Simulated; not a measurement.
Rows from a G0W0 calculation on Se on the O site in HfO2 (24-atom cell) (G0W0 on LDA, plane waves, PAW; PAW set soft_1; 3×3×3 mesh, 536 empty bands, screening to 130 eV, PAW set soft_1 files), in eV. Spin-orbit coupling is left out.

```csv
row,k,band,start,Σx,Σc at the solution,Vxc
A,Γ,c1,17.321,-11.430,-4.414,-17.148
B,Γ,v1,14.036,-23.284,3.141,-19.904
C,Γ,c2,17.401,-11.607,-4.323,-17.216
D,"(0.333, 0.000, -0.333)",c1,17.037,-11.744,-4.258,-17.290
E,"(0.333, 0.000, -0.333)",c2,17.564,-11.725,-4.398,-17.474
F,"(0.333, 0.000, -0.333)",v1,13.769,-22.843,3.057,-19.520
```

Question: Work out each quasiparticle level and how far it moved.

The quasiparticle equation reads E = start + Σx + Σc(E) − Vxc.

```
row  E (eV)  shift (eV)
  A  18.625      +1.305
  B  13.796      −0.240
  C  18.687      +1.286
  D  18.325      +1.287
  E  18.915      +1.351
  F  13.504      −0.266
```

The gap over the computed points goes from 3.00 eV to 4.53 eV.

Limits: not at the basis limit; no spin-orbit coupling.

Measured cost of this study's runs, whether or not they are used above (23 to 24 atoms, charge 0 to +1, k-mesh 3×3×3, cutoff 420 eV), all on 1 × NVIDIA H100 80GB HBM3 (shared by up to 6 runs) with 3 threads of AMD EPYC 7R13 (Zen 3), shared host:

| run | level | formula | empty bands | screening cutoff | frequencies | runs | wall time |
| --- | --- | --- | --- | --- | --- | --- | --- |
| SCF | LDA | various | – | – | – | 4 | 6.9 to 16 s each |
| G0W0 | LDA | various | 189 to 536 | 65 eV to 130 eV | contour deformation | 8 | 71 s to 4.4 min each |
| SCF | HSE06 | various | – | – | – | 4 | 45 to 83 s each |
| SCF | LDA, spin-polarised | Hf8HO15; Hf7SnO15; Hf8SeO15 | – | – | – | 3 | 17 to 25 s each |

[Paths, hosts, dates, memory and timing lines, banners, echoed tables and standing remarks are left out of the program output.]

[Logs are printed without paths, hosts, clocks, repeated set-up lines and the standing remarks that a program may print on its own settings, such as how far it seeks lower states.]

[Runs of the session that timed out or met a known fault of the program may be left out.]

[Cells called generated may have been cut or substituted from an entry of the Crystallography Open Database or the Materials Project.]

[Hosts, paths, dates, database ids (printed as entryN), source tags and the programs' standing remarks are cut or masked in the printed files.]
